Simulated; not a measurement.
# Ca2CoSi2O7: which magnetic order is lowest

Aim: find out whether Ca2CoSi2O7 carries moments, and which collinear order costs least.

Main program and level: unnamed code; PBEsol with U = 3.5 eV on Co d; plane-wave spin-polarised DFT, collinear, default PAW files, self-consistent single point.

The experiments to compare with:

For Ca2CoSi2O7, melilite (averaged tetragonal structure) (pulverized floating-zone crystal, 3.5 K), “Magnetic Structure and Dielectric State in the Multiferroic Ca2CoSi2O7” (2017, arxiv:1703.05476) gives, by powder neutron diffraction: moment (ordered Co moment, collinear AFM with spins in the c-plane) 2.4 ± 0.2 μB [Model-dependent powder fit with isotropic form factor; single-crystal data in the same …].

Report form: the programs' logs are mostly left out.

In doubt: warnings of the run leave room for a lower electronic state (step 2), so energies may not be the lowest and differences between runs may mislead.

### 1. The starting structure

Symmetry: P-42_1m, No. 113, tetragonal system. Conventional cell: a = 7.844 Å, b = 7.844 Å, c = 5.027 Å, α = 90.00°, β = 90.00°, γ = 90.00°. Nearest to Ca lie 8 O at 2.43 to 2.71 Å. Co has 4 O at 1.94 Å nearest. Nearest to Si lie 4 O at 1.59 to 1.65 Å. Nearest to O lie 2 Si at 1.65 Å and 2 Ca at 2.50 Å. Nearest to O lie 1 Si at 1.59 Å and 3 Ca at 2.47 to 2.71 Å. O has 1 Si at 1.61 Å and 1 Co at 1.94 Å and 2 Ca at 2.43 to 2.68 Å nearest. Farther neighbours and most contacts between anions are not listed.

### 2. Start 1: ferro ++

A self-consistent run from these starting moments shows which magnetic state they lead to.

All moments start parallel, the simplest order.

Contents of input.yaml:

```yaml
crystal:
  lattice:
    - [7.8444, 0.0, 0.0]
    - [0.0, 7.8444, 0.0]
    - [0.0, 0.0, 5.0265]
  atoms:
    - { symbol: Ca, position: [0.331, 0.169, 0.506] }
    - { symbol: Ca, position: [0.169, 0.669, 0.494] }
    - { symbol: Ca, position: [0.669, 0.831, 0.506] }
    - { symbol: Ca, position: [0.831, 0.331, 0.494] }
    - { symbol: Co, position: [0.0, 0.0, 0.0], spin: 3.0 }
    - { symbol: Co, position: [0.5, 0.5, 0.0], spin: 3.0 }
    - { symbol: Si, position: [0.1391, 0.3609, 0.9383] }
    - { symbol: Si, position: [0.3609, 0.8609, 0.0617] }
    - { symbol: Si, position: [0.8609, 0.6391, 0.9383] }
    - { symbol: Si, position: [0.6391, 0.1391, 0.0617] }
    - { symbol: O, position: [0.0, 0.5, 0.823] }
    - { symbol: O, position: [0.5, 0.0, 0.177] }
    - { symbol: O, position: [0.1399, 0.3601, 0.2554] }
    - { symbol: O, position: [0.3601, 0.8601, 0.7446] }
    - { symbol: O, position: [0.8601, 0.6399, 0.2554] }
    - { symbol: O, position: [0.6399, 0.1399, 0.7446] }
    - { symbol: O, position: [0.0795, 0.1896, 0.7864] }
    - { symbol: O, position: [0.1896, 0.9205, 0.2136] }
    - { symbol: O, position: [0.9205, 0.8104, 0.7864] }
    - { symbol: O, position: [0.8104, 0.0795, 0.2136] }
    - { symbol: O, position: [0.5795, 0.3104, 0.2136] }
    - { symbol: O, position: [0.6896, 0.5795, 0.7864] }
    - { symbol: O, position: [0.4205, 0.6896, 0.2136] }
    - { symbol: O, position: [0.3104, 0.4205, 0.7864] }
magnetization:
  spin_polarized: true
kpoints:
  mp_grid: { grid: [4, 4, 6] }
hamiltonian:
  xc: pbesol
  hubbard:
    sites: [{ species: Co, l: d, u_eff: 3.5 }]
    projectors: ortho-atomic
scf:
  occupations: { method: fermi_dirac, width: 0.02 }
checkpoint:
  write: ground.run
  compress: false
  write_wavefunctions: false
  write_every: 100000
```

Launch:

```console
dft run input.yaml --threads 32 --pin off --max-ram 92160MiB --backend cuda --events-out ev --progress --plain --runs-dir out --max-vram 78GiB
```

Wall time 8 s (1 × NVIDIA GB200 with 32 threads of Arm Neoverse V2, shared host); peak memory 3.7 GiB.

Site moment by atom:

```csv
atom,site moment (μB)
Ca1,0.00
Ca2,0.00
Ca3,0.00
Ca4,0.00
Co5,2.43
Co6,2.43
Si7,0.00
Si8,0.00
Si9,0.00
Si10,0.00
O11,0.00
O12,0.00
O13,0.00
O14,0.00
O15,0.00
O16,0.00
O17,0.04
O18,0.04
O19,0.04
O20,0.04
O21,0.04
O22,0.04
O23,0.04
O24,0.04
```

The run ends ferromagnetic, with moments up to 2.43 μB.

### 3. Start 2: antiferro +−

Now an order with opposed moments, at the same cutoff and smearing.

The shells start from the occupation matrices of the lowest run so far, in the hope that the orders share one orbital state.

Edit input.yaml of step 2 so:

```diff
@@ -11,3 +11,3 @@
     - { symbol: Co, position: [0.0, 0.0, 0.0], spin: 3.0 }
-    - { symbol: Co, position: [0.5, 0.5, 0.0], spin: 3.0 }
+    - { symbol: Co, position: [0.5, 0.5, 0.0], spin: -3.0 }
     - { symbol: Si, position: [0.1391, 0.3609, 0.9383] }
@@ -37,3 +37,34 @@
   hubbard:
-    sites: [{ species: Co, l: d, u_eff: 3.5 }]
+    occupation_matrices:
+      a4_more:
+        matrix:
+          - [0.9978, 0.0, 0.0, 0.0, 0.0]
+          - [0.0, 0.9923, 0.0, 0.0, 0.0]
+          - [0.0, 0.0, 0.9923, 0.0, 0.0]
+          - [0.0, 0.0, 0.0, 0.9956, 0.0023]
+          - [0.0, 0.0, 0.0, 0.0023, 0.9955]
+      a4_less:
+        matrix:
+          - [0.9949, 0.0, 0.0, 0.0, 0.0]
+          - [0.0, 0.1102, 0.0, 0.0, 0.0]
+          - [0.0, 0.0, 0.1102, 0.0, 0.0]
+          - [0.0, 0.0, 0.0, 0.5746, 0.4317]
+          - [0.0, 0.0, 0.0, 0.4317, 0.5514]
+      a5_more:
+        matrix:
+          - [0.9978, 0.0, 0.0, 0.0, 0.0]
+          - [0.0, 0.9923, 0.0, 0.0, 0.0]
+          - [0.0, 0.0, 0.9923, 0.0, 0.0]
+          - [0.0, 0.0, 0.0, 0.9956, -0.0023]
+          - [0.0, 0.0, 0.0, -0.0023, 0.9955]
+      a5_less:
+        matrix:
+          - [0.9949, 0.0, 0.0, 0.0, 0.0]
+          - [0.0, 0.1102, 0.0, 0.0, 0.0]
+          - [0.0, 0.0, 0.1102, 0.0, 0.0]
+          - [0.0, 0.0, 0.0, 0.5746, -0.4317]
+          - [0.0, 0.0, 0.0, -0.4317, 0.5514]
+    sites:
+      - { site: 4, l: d, u_eff: 3.5, starting_ns: [{ spin: up, occupation_matrix: a4_more }, { spin: down, occupation_matrix: a4_less }] }
+      - { site: 5, l: d, u_eff: 3.5, starting_ns: [{ spin: up, occupation_matrix: a5_less }, { spin: down, occupation_matrix: a5_more }] }
     projectors: ortho-atomic
@@ -41,2 +72,3 @@
   occupations: { method: fermi_dirac, width: 0.02 }
+  lower_state_search: "off"
 checkpoint:
```

Run time: 2.8 s. Hardware: 1 × NVIDIA GB200 with 32 threads; peak memory 1.3 GiB.

Site moment by atom:

```csv
atom,site moment (μB)
Ca1,0.00
Ca2,0.00
Ca3,0.00
Ca4,0.00
Co5,2.43
Co6,-2.43
Si7,0.00
Si8,0.00
Si9,0.00
Si10,0.00
O11,0.00
O12,0.00
O13,0.00
O14,0.00
O15,0.00
O16,0.00
O17,0.04
O18,0.04
O19,0.04
O20,0.04
O21,-0.04
O22,-0.04
O23,-0.04
O24,-0.04
```

The run ends antiferromagnetic, with moments up to 2.43 μB, 0.411 meV an atom below the first run in free energy.

### 4. Order 3, typed as ferro ++

The density is converged from the given moments; the state reached depends on that start.

The same order again, its shells started from the orbital state of the lowest run.

Contents of input.yaml:

```yaml
crystal:
  lattice:
    - [7.8444, 0.0, 0.0]
    - [0.0, 7.8444, 0.0]
    - [0.0, 0.0, 5.0265]
  atoms:
    - { symbol: Ca, position: [0.331, 0.169, 0.506] }
    - { symbol: Ca, position: [0.169, 0.669, 0.494] }
    - { symbol: Ca, position: [0.669, 0.831, 0.506] }
    - { symbol: Ca, position: [0.831, 0.331, 0.494] }
    - { symbol: Co, position: [0.0, 0.0, 0.0], spin: 3.0 }
    - { symbol: Co, position: [0.5, 0.5, 0.0], spin: 3.0 }
    - { symbol: Si, position: [0.1391, 0.3609, 0.9383] }
    - { symbol: Si, position: [0.3609, 0.8609, 0.0617] }
    - { symbol: Si, position: [0.8609, 0.6391, 0.9383] }
    - { symbol: Si, position: [0.6391, 0.1391, 0.0617] }
    - { symbol: O, position: [0.0, 0.5, 0.823] }
    - { symbol: O, position: [0.5, 0.0, 0.177] }
    - { symbol: O, position: [0.1399, 0.3601, 0.2554] }
    - { symbol: O, position: [0.3601, 0.8601, 0.7446] }
    - { symbol: O, position: [0.8601, 0.6399, 0.2554] }
    - { symbol: O, position: [0.6399, 0.1399, 0.7446] }
    - { symbol: O, position: [0.0795, 0.1896, 0.7864] }
    - { symbol: O, position: [0.1896, 0.9205, 0.2136] }
    - { symbol: O, position: [0.9205, 0.8104, 0.7864] }
    - { symbol: O, position: [0.8104, 0.0795, 0.2136] }
    - { symbol: O, position: [0.5795, 0.3104, 0.2136] }
    - { symbol: O, position: [0.6896, 0.5795, 0.7864] }
    - { symbol: O, position: [0.4205, 0.6896, 0.2136] }
    - { symbol: O, position: [0.3104, 0.4205, 0.7864] }
magnetization:
  spin_polarized: true
kpoints:
  mp_grid: { grid: [4, 4, 6] }
hamiltonian:
  xc: pbesol
  hubbard:
    occupation_matrices:
      a4_more:
        matrix:
          - [0.9978, 0.0, 0.0, 0.0, 0.0]
          - [0.0, 0.9921, 0.0, 0.0, 0.0]
          - [0.0, 0.0, 0.9921, 0.0, 0.0]
          - [0.0, 0.0, 0.0, 0.9955, 0.0023]
          - [0.0, 0.0, 0.0, 0.0023, 0.9954]
      a4_less:
        matrix:
          - [0.995, 0.0, 0.0, 0.0, 0.0]
          - [0.0, 0.1112, 0.0, 0.0, 0.0]
          - [0.0, 0.0, 0.1112, 0.0, 0.0]
          - [0.0, 0.0, 0.0, 0.5737, 0.4315]
          - [0.0, 0.0, 0.0, 0.4315, 0.5528]
      a5_more:
        matrix:
          - [0.9978, 0.0, 0.0, 0.0, 0.0]
          - [0.0, 0.9921, 0.0, 0.0, 0.0]
          - [0.0, 0.0, 0.9921, 0.0, 0.0]
          - [0.0, 0.0, 0.0, 0.9955, -0.0023]
          - [0.0, 0.0, 0.0, -0.0023, 0.9954]
      a5_less:
        matrix:
          - [0.995, 0.0, 0.0, 0.0, 0.0]
          - [0.0, 0.1112, 0.0, 0.0, 0.0]
          - [0.0, 0.0, 0.1112, 0.0, 0.0]
          - [0.0, 0.0, 0.0, 0.5737, -0.4315]
          - [0.0, 0.0, 0.0, -0.4315, 0.5528]
    sites:
      - { site: 4, l: d, u_eff: 3.5, starting_ns: [{ spin: up, occupation_matrix: a4_more }, { spin: down, occupation_matrix: a4_less }] }
      - { site: 5, l: d, u_eff: 3.5, starting_ns: [{ spin: up, occupation_matrix: a5_more }, { spin: down, occupation_matrix: a5_less }] }
    projectors: ortho-atomic
scf:
  occupations: { method: fermi_dirac, width: 0.02 }
  lower_state_search: "off"
checkpoint:
  write: ground.run
  compress: false
  write_wavefunctions: false
  write_every: 100000
```

It took 2.8 s on 1 × NVIDIA GB200 with 32 threads; peak memory 1.3 GiB; 18 s of CPU time.

Site moment by atom:

```csv
atom,site moment (μB)
Ca1,0.00
Ca2,0.00
Ca3,0.00
Ca4,0.00
Co5,2.43
Co6,2.43
Si7,0.00
Si8,0.00
Si9,0.00
Si10,0.00
O11,0.00
O12,0.00
O13,0.00
O14,0.00
O15,0.00
O16,0.00
O17,0.04
O18,0.04
O19,0.04
O20,0.04
O21,0.04
O22,0.04
O23,0.04
O24,0.04
```

The run ends ferromagnetic, with moments up to 2.43 μB.

It ends on the same state as the earlier run of this order.

### 5. Ranking

Lowest of the starts tried; no proof of the ground state. Ranking, by row:

```csv
typed order,final state,order kept,energy over the lowest (meV an atom),energy (meV a magnetic atom),largest moment (μB),net moment (μB a cell),atoms
antiferro +-,antiferromagnetic,yes,0,0,2.431,0,24
ferro ++,ferromagnetic,yes,0.411,4.928,2.435,6,24
```

### 6. Outcome

```json
{
  "lowest state found": "antiferromagnetic (typed antiferro +−)",
  "largest site moment in that state": "2.43 μB",
  "net moment a cell in that state": "0 μB",
  "next state": "ferromagnetic, 4.93 meV a magnetic atom higher"
}
```

What this shows: Of the runs that finished, the antiferromagnetic state from the start «antiferro +−» lies lowest, with moments up to 2.43 μB, 4.9 meV a magnetic atom below the next, a ferromagnetic state. The moments on Co change by no more than 1 % between the orders, so they keep their size.

What this leaves open: Only the starts of this study were tried; further patterns, canted and longer-period orders are not in the ranking. Computed site moments are spin alone, inside a sphere; measured ones hold the orbital part as well. The cell is a database entry; whether it is the phase that this substance takes at low temperature was not checked, so the results belong to this structure alone. The program's own search for lower states was off in the run that this rests on.

Calculation against experiment:

| quantity | measured | PBEsol with U = 3.5 eV on Co d |
| --- | --- | --- |
| moment (Co) (μB) | 2.4 | 2.43 (+1.3 %) |

Measured values from arxiv:1703.05476 (2017).

**Verdict.** The moment is off by +1.3 %. No cell relaxation is part of this session.

[Logs and program files are shortened in this print: banners, set-up blocks, solver, clock and traceback lines can be left out without a mark of their own.]

[Logs are printed without paths, hosts, clocks, repeated set-up lines and the standing remarks that a program may print on its own settings, such as how far it seeks lower states.]

[Hosts, paths, dates, database ids (printed as entryN), source tags and the programs' standing remarks are cut or masked in the printed files.]

[Where a cell is said to come from a database of computed structures, the database is the Materials Project.]
